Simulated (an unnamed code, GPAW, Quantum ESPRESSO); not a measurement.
# Simulated XPS, UPS and emission spectra of Cs2CdCl4, part 3 of 4

Aim: the valence spectrum of Cs2CdCl4 from He I to hard X-rays, and which orbitals make each feature.

unnamed code, Quantum ESPRESSO 7.5 and GPAW 26.7.0; DFT, PBE, plane-wave PAW, default files, scalar-relativistic (the session's first sound run).

So far. Step 4 (With PBEsol): At this level the gap is 3.26 eV on the path. Step 5 (With LDA): At this level the gap is 3.08 eV on the path.

## Step 6: Quantum ESPRESSO: self-consistent run

This step: DFT, PBE, plane waves, ultrasoft GBRV pseudopotentials, scalar-relativistic (Quantum ESPRESSO 7.5).

The main run's cell is run in Quantum ESPRESSO, with other potentials, to see which digits hang on the program.

scf.in reads:

```
&control
  calculation = 'scf'
  prefix = 'pes'
  outdir = './tmp'
  pseudo_dir = './pp'
  tprnfor = .true.
  tstress = .true.
/
&system
  ibrav = 0
  nat = 7
  ntyp = 3
  ecutwfc = 40.0
  ecutrho = 200.0
  occupations = 'smearing'
  nbnd = 47
  smearing = 'fd'
  degauss = 0.00147
/
&electrons
  conv_thr = 4.2e-08
  mixing_beta = 0.5
  electron_maxstep = 120
/
ATOMIC_SPECIES
Cs 132.9055 cs_pbe_v1.uspp.F.UPF
Cd 112.4140 cd_pbe_v1.uspp.F.UPF
Cl 35.4500 cl_pbe_v1.4.uspp.F.UPF
CELL_PARAMETERS angstrom
 -2.630000000 2.630000000 8.440000000
 2.630000000 -2.630000000 8.440000000
 2.630000000 2.630000000 -8.440000000
ATOMIC_POSITIONS crystal
Cs 0.643000000 0.643000000 0.000000000
Cs 0.357000000 0.357000000 0.000000000
Cd 0.000000000 0.000000000 0.000000000
Cl 0.000000000 0.500000000 0.500000000
Cl 0.500000000 0.000000000 0.500000000
Cl 0.851000000 0.851000000 0.000000000
Cl 0.149000000 0.149000000 0.000000000
K_POINTS automatic
6 6 6 0 0 0
```

Run with:

```sh
$ OMP_NUM_THREADS=1 mpirun -n 4 pw.x -nk 4 -in scf.in > scf.out
```

Numbers of over 12 decimals in the logs are rounded to 6 here.

The program printed:

```text
Program PWSCF v.7.5 starts

     This program is part of the open-source Quantum ESPRESSO suite
     for quantum simulation of materials; please cite
         "P. Giannozzi et al., J. Phys.:Condens. Matter 21 395502 (2009);
         "P. Giannozzi et al., J. Phys.:Condens. Matter 29 465901 (2017);
         "P. Giannozzi et al., J. Chem. Phys. 152 154105 (2020);
          URL
     in publications or presentations arising from this work. More details at

     Parallel version (MPI & OpenMP), running on       4 processor cores
     Number of MPI processes:                 4
     Threads/MPI process:                     1

     MPI processes distributed on     1 nodes
     66116 MiB available memory on the printing compute node when the environment starts

     Current dimensions of program PWSCF are:
     Max number of different atomic species (ntypx) = 10
     Max number of k-points (npk) =  40000
     Max angular momentum in pseudopotentials (lmaxx) =  4
     Message from routine setup:
     using ibrav=0 with symmetry is DISCOURAGED, use correct ibrav instead

     K-points division:     npool     =       4
     Subspace diagonalization in iterative solution of the eigenvalue problem:
     a serial algorithm will be used

     G-vector sticks info
     --------------------
     sticks:   dense  smooth     PW     G-vecs:    dense   smooth      PW
     Sum        3569    2861    933                75351    53809   10113

     Using Slab Decomposition

     bravais-lattice index     =            0
     lattice parameter (alat)  =      17.4293  a.u.
     unit-cell volume          =    1575.8343 (a.u.)^3
     number of atoms/cell      =            7
     number of atomic types    =            3
     number of electrons       =        58.00
     number of Kohn-Sham states=           47
     kinetic-energy cutoff     =      40.0000  Ry
     charge density cutoff     =     200.0000  Ry
     scf convergence threshold =      4.2E-08
     mixing beta               =       0.5000
     number of iterations used =            8  plain     mixing
     Exchange-correlation=  SLA  PW   PBX  PBC
                           (   1   4   3   4   0   0   0)

     celldm(1)=  17.429320  celldm(2)=   0.000000  celldm(3)=   0.000000
     celldm(4)=   0.000000  celldm(5)=   0.000000  celldm(6)=   0.000000

     crystal axes: (cart. coord. in units of alat)
               a(1) = (  -0.285151   0.285151   0.915084 )
               a(2) = (   0.285151  -0.285151   0.915084 )
               a(3) = (   0.285151   0.285151  -0.915084 )

     reciprocal axes: (cart. coord. in units 2 pi/alat)
               b(1) = (  0.000000  1.753460  0.546398 )
               b(2) = (  1.753460  0.000000  0.546398 )
               b(3) = (  1.753460  1.753460  0.000000 )

     PseudoPot. # 1 for Cs read from file:
     ./pp/cs_pbe_v1.uspp.F.UPF
     Pseudo is Ultrasoft + core correction, Zval =  9.0
     Generated by new atomic code, or converted to UPF format
     Using radial grid of  905 points,  6 beta functions with:
                l(1) =   0
                l(2) =   0
                l(3) =   1
                l(4) =   1
                l(5) =   2
                l(6) =   2
     Q(r) pseudized with  6 coefficients,  rinner =    1.500   1.500   1.500
                                                       1.500   1.500

     PseudoPot. # 2 for Cd read from file:
     ./pp/cd_pbe_v1.uspp.F.UPF
     Pseudo is Ultrasoft + core correction, Zval = 12.0
     Generated by new atomic code, or converted to UPF format
     Using radial grid of  889 points,  6 beta functions with:
                l(1) =   0
                l(2) =   0
                l(3) =   1
                l(4) =   1
                l(5) =   2
                l(6) =   2
     Q(r) pseudized with  6 coefficients,  rinner =    1.000   1.000   1.000
                                                       1.000   1.000

     PseudoPot. # 3 for Cl read from file:
     ./pp/cl_pbe_v1.4.uspp.F.UPF
     Pseudo is Ultrasoft + core correction, Zval =  7.0
     Generated by new atomic code, or converted to UPF format
     Using radial grid of  909 points,  6 beta functions with:
                l(1) =   0
                l(2) =   0
                l(3) =   1
                l(4) =   1
                l(5) =   2
                l(6) =   2
     Q(r) pseudized with  8 coefficients,  rinner =    1.300   1.300   1.300
                                                       1.300   1.300

     atomic species   valence    mass     pseudopotential
     Cs                9.00   132.90550     Cs( 1.00)
     Cd               12.00   112.41400     Cd( 1.00)
     Cl                7.00    35.45000     Cl( 1.00)

     16 Sym. Ops., with inversion, found

   Cartesian axes

     site n.     atom                  positions (alat units)
         1        Cs     tau(   1) = (   0.0000000   0.0000000   1.1767978  )
         2        Cs     tau(   2) = (   0.0000000   0.0000000   0.6533698  )
         3        Cd     tau(   3) = (   0.0000000   0.0000000   0.0000000  )
         4        Cl     tau(   4) = (   0.2851505   0.0000000   0.0000000  )
         5        Cl     tau(   5) = (   0.0000000   0.2851505   0.0000000  )
         6        Cl     tau(   6) = (  -0.0000000  -0.0000000   1.5574726  )
         7        Cl     tau(   7) = (   0.0000000   0.0000000   0.2726950  )

     number of k points=    30  Fermi-Dirac smearing, width (Ry)=  0.0015
                       cart. coord. in units 2pi/alat
        k(    1) = (   0.0000000   0.0000000   0.0000000), wk =   0.0092593
        k(    2) = (   0.2922433   0.2922433   0.0000000), wk =   0.0370370
        k(    3) = (   0.5844866   0.5844866   0.0000000), wk =   0.0370370
        k(    4) = (  -0.8767299  -0.8767299   0.0000000), wk =   0.0185185
        k(    5) = (   0.2922433   0.0000000   0.0910663), wk =   0.0740741
        k(    6) = (   0.5844866   0.2922433   0.0910663), wk =   0.1481481
        k(    7) = (   0.8767299   0.5844866   0.0910663), wk =   0.1481481
        k(    8) = (   0.5844866   0.0000000   0.1821327), wk =   0.0740741
        k(    9) = (   0.8767299   0.2922433   0.1821327), wk =   0.1481481
        k(   10) = (   1.1689733   0.5844866   0.1821327), wk =   0.0740741
        k(   11) = (   0.2922433  -0.2922433   0.1821327), wk =   0.0740741
        k(   12) = (  -0.8767299  -0.0000000  -0.2731990), wk =   0.0370370
        k(   13) = (  -0.5844866   0.2922433  -0.2731990), wk =   0.1481481
        k(   14) = (   0.5844866   0.5844866   0.1821327), wk =   0.0740741
        k(   15) = (   0.8767299   0.8767299   0.1821327), wk =   0.0370370
[...]
-3.7087  -3.6106  -3.5592  -3.5592  -3.5074  -3.4751  -3.4751  -3.4368
    -3.3624  -0.0547  -0.0547   0.3870   0.8597   1.5541   1.6900   1.6900
     1.8359   1.8359   1.9312   2.0192   2.0192   5.9864   7.8782   8.7932
     9.0646   9.3035   9.5767   9.5767   9.6738   9.7832  10.6317  11.7574
    11.9541  11.9541  12.1168  12.7349  13.4676  13.4676  13.5848

          k = 0.2922 0.2922 0.0000 (  6732 PWs)   bands (ev):

   -16.7225 -16.7050 -10.7728 -10.4285 -10.2648 -10.2355  -3.9226  -3.7529
    -3.6755  -3.6683  -3.6657  -3.5508  -3.4995  -3.4885  -3.4848  -3.4846
    -3.4633  -0.7375   0.4531   0.5003   1.2354   1.4703   1.5293   1.5789
     1.7596   1.9556   1.9613   2.0698   2.1044   6.5933   8.3511   8.7667
     9.5518   9.6299   9.8815  10.1211  10.1214  10.2695  10.5857  11.1147
    11.4916  11.5293  12.5737  12.7833  12.7988  13.1606  13.3444

          k = 0.5845 0.5845 0.0000 (  6720 PWs)   bands (ev):

   -16.7132 -16.7032 -10.6084 -10.4687 -10.2935 -10.2341  -4.0168  -3.9836
    -3.8451  -3.7867  -3.7536  -3.5519  -3.5479  -3.5125  -3.5109  -3.4969
    -3.4866  -1.4462   0.6858   1.1195   1.3885   1.4073   1.5000   1.5721
     1.9504   2.0792   2.1660   2.2925   2.3395   7.9252   8.7062   8.9018
     9.6422   9.8544  10.0768  10.4453  10.6871  10.8942  10.9276  11.1266
    11.1994  11.6621  11.8546  12.1208  12.6511  12.8040  13.2318

          k =-0.8767-0.8767 0.0000 (  6734 PWs)   bands (ev):

   -16.7088 -16.7025 -10.4886 -10.4885 -10.3376 -10.2287  -4.1630  -4.0160
[...]
11.5155  11.6637  11.9833  12.0549  12.1235  12.4344  12.8056

          k = 0.2922 0.0000 0.0911 (  6732 PWs)   bands (ev):

[...]
11.7125  11.8562  12.1273  12.5127  13.1927  13.6052  13.6474

          k = 0.5845 0.2922 0.0911 (  6735 PWs)   bands (ev):

[...]
11.1192  11.6372  11.8637  12.5023  12.7711  13.0411  13.2486

          k = 0.8767 0.5845 0.0911 (  6737 PWs)   bands (ev):

[...]
11.5002  11.6616  11.7587  11.8558  12.3171  12.5237  13.0848

          k = 0.5845 0.0000 0.1821 (  6722 PWs)   bands (ev):

[...]
11.3591  11.4211  11.5934  12.3069  12.4853  13.0355  13.3584

          k = 0.8767 0.2922 0.1821 (  6748 PWs)   bands (ev):

[...]
11.3811  11.4386  11.8618  12.0550  12.4223  12.5611  12.7080

          k = 1.1690 0.5845 0.1821 (  6746 PWs)   bands (ev):

[...]
11.4326  11.7427  11.8676  11.8997  12.4724  12.6943  13.0631

          k = 0.2922-0.2922 0.1821 (  6726 PWs)   bands (ev):

[...]
11.3994  11.7661  12.2983  12.6473  12.8242  13.2440  13.5073

          k =-0.8767-0.0000-0.2732 (  6730 PWs)   bands (ev):

[...]
11.3495  11.4234  11.8020  12.1801  12.3278  12.3348  12.7854

          k =-0.5845 0.2922-0.2732 (  6741 PWs)   bands (ev):

[...]
11.4349  11.6844  11.8647  12.2349  12.6312  12.8374  12.9691

          k = 0.5845 0.5845 0.1821 (  6749 PWs)   bands (ev):

[...]
11.3600  11.8374  11.8579  12.0500  12.4842  12.6961  13.2959

          k = 0.8767 0.8767 0.1821 (  6770 PWs)   bands (ev):

[...]
11.6641  11.6755  11.8331  12.1225  12.3108  12.3965  12.6682

          k = 0.0000 0.0000 0.1821 (  6708 PWs)   bands (ev):

[...]
11.6786  11.6786  12.5534  12.8549  13.4393  13.4394  13.7658

          k = 0.8767 0.5845 0.2732 (  6740 PWs)   bands (ev):

[...]
k =-0.0000-0.2922 0.2732 (  6709 PWs)   bands (ev):

[...]
k =-1.7535-0.5845-0.1821 (  6713 PWs)   bands (ev):

[...]
k =-1.4612-0.2922-0.1821 (  6711 PWs)   bands (ev):

[...]
k =-0.0000 0.8767-0.0911 (  6727 PWs)   bands (ev):

[...]
k =-1.4612-0.5845-0.0911 (  6735 PWs)   bands (ev):

[...]
k = 0.0000 0.5845 0.0000 (  6710 PWs)   bands (ev):

[...]
11.2408  11.2980  11.4361  12.4078  12.9078  13.1605  13.4171

          k = 0.2922 0.8767 0.0000 (  6742 PWs)   bands (ev):

[...]
11.3788  11.5310  11.5822  11.9828  12.5715  12.5915  12.7247

          k =-1.1690-0.5845 0.0000 (  6756 PWs)   bands (ev):

[...]
11.3091  11.4905  11.9285  11.9364  12.3992  12.7810  13.0060

          k =-0.0000-0.0000 0.3643 (  6704 PWs)   bands (ev):

[...]
11.1629  11.1629  13.1022  13.2370  13.4902  13.4904  14.0738

          k =-1.7535-0.2922-0.0911 (  6697 PWs)   bands (ev):

[...]
10.9801  11.1139  12.8909  13.1355  13.2609  13.3611  13.5044

          k =-0.0000 1.1690-0.0000 (  6722 PWs)   bands (ev):

[...]
11.0800  11.4505  11.7969  12.5433  12.7794  12.8773  13.0311

          k =-1.4612-0.2922-0.0000 (  6710 PWs)   bands (ev):

[...]
-3.4495  -0.7012   0.5136   0.6296   1.1264   1.4141   1.4546   1.5797
     1.7027   1.9990   2.0091   2.0827   2.0953   6.7498   8.3374   8.7014
     9.3440   9.6236   9.7393  10.1643  10.3588  10.5648  10.7450  10.8374
    11.1313  11.2422  12.6197  12.7260  13.0378  13.2453  13.6089

          k =-1.7535-1.7535-0.5464 (  6676 PWs)   bands (ev):

   -16.7181 -16.7155 -10.8536 -10.4081 -10.2394 -10.2331  -3.7105  -3.6853
    -3.6853  -3.6689  -3.6175  -3.6175  -3.6106  -3.5069  -3.4395  -3.4395
    -3.3624  -0.0439  -0.0439   0.5864   0.8874   1.5568   1.6407   1.6407
     1.6890   1.8489   1.8489   2.0335   2.0335   6.2784   8.1052   8.2570
     8.9039   9.3541   9.9098  10.1069  10.1271  10.1271  10.1285  10.6665
    10.8454  10.8454  13.2341  13.5252  13.5252  13.5921  13.7976

     the Fermi energy is     4.5234 ev

!    total energy              =    -374.86029465 Ry
     estimated scf accuracy    <          8.6E-09 Ry
     smearing contrib. (-TS)   =       0.00000000 Ry
     internal energy E=F+TS    =    -374.86029465 Ry

     The total energy is F=E-TS. E is the sum of the following terms:
     one-electron contribution =    -130.01767719 Ry
     hartree contribution      =      93.80954446 Ry
     xc contribution           =    -137.97803123 Ry
     ewald contribution        =    -200.67413069 Ry

     convergence has been achieved in   8 iterations

     negative rho (up, down):  7.840E-02 0.000E+00

     Forces acting on atoms (cartesian axes, Ry/au):

     atom    1 type  1   force =    -0.00000000   -0.00000000   -0.00131140
     atom    2 type  1   force =     0.00000000   -0.00000000    0.00131140
     atom    3 type  2   force =     0.00000000    0.00000000    0.00000000
     atom    4 type  3   force =     0.00000000    0.00000000   -0.00000000
     atom    5 type  3   force =     0.00000000    0.00000000   -0.00000000
     atom    6 type  3   force =     0.00000000   -0.00000000   -0.02510225
     atom    7 type  3   force =    -0.00000000   -0.00000000    0.02510225

     Total force =     0.035548     Total SCF correction =     0.000012

     Computing stress (Cartesian axis) and pressure

     negative rho (up, down):  7.840E-02 0.000E+00
          total   stress  (Ry/bohr**3)                   (kbar)     P=       18.67
   0.00010962   0.00000000   0.00000000           16.13        0.00        0.00
   0.00000000   0.00010962   0.00000000            0.00       16.13        0.00
   0.00000000   0.00000000   0.00016149            0.00        0.00       23.76

     XML data file, charge density, pseudopotentials, collected wavefunctions

     Called by init_run:

     Called by electrons:

     Called by c_bands:

     Called by *egterg:

     Called by h_psi:

     General routines

     Parallel routines

=------------------------------------------------------------------------------=
   JOB DONE.
=------------------------------------------------------------------------------=
```

Numbers from this step:

```yaml
free_energy: -5100.2341 eV
fermi_energy: 4.523 eV
pressure: 1.867 GPa
gap_on_the_k_mesh: 3.353 eV
```

At this level the gap is 3.35 eV on the k-mesh of the self-consistent run, which can miss the band edges.

## Step 7: The programs side by side

Same cell, functional and SCF mesh; potentials, basis and cutoffs are each program's own. Levels count from each run's own zero.

| quantity | unnamed code | QE |
| --- | --- | --- |

(Continued in part 4 of 4.)

[Logs are printed without paths, hosts, clocks, repeated set-up lines and the standing remarks that a program may print on its own settings, such as how far it seeks lower states.]

[Hosts, paths, dates, database ids (printed as entryN), source tags and the programs' standing remarks are cut or masked in the printed files.]

[Maps of the electrostatic potential energy from the unnamed code leave out the sawtooth potential of an applied field or a dipole correction, so their vacuum need not be flat; work functions include it.]

[Peak lists hold at most the 14 tallest peaks of each spectrum; further lines can be left out.]
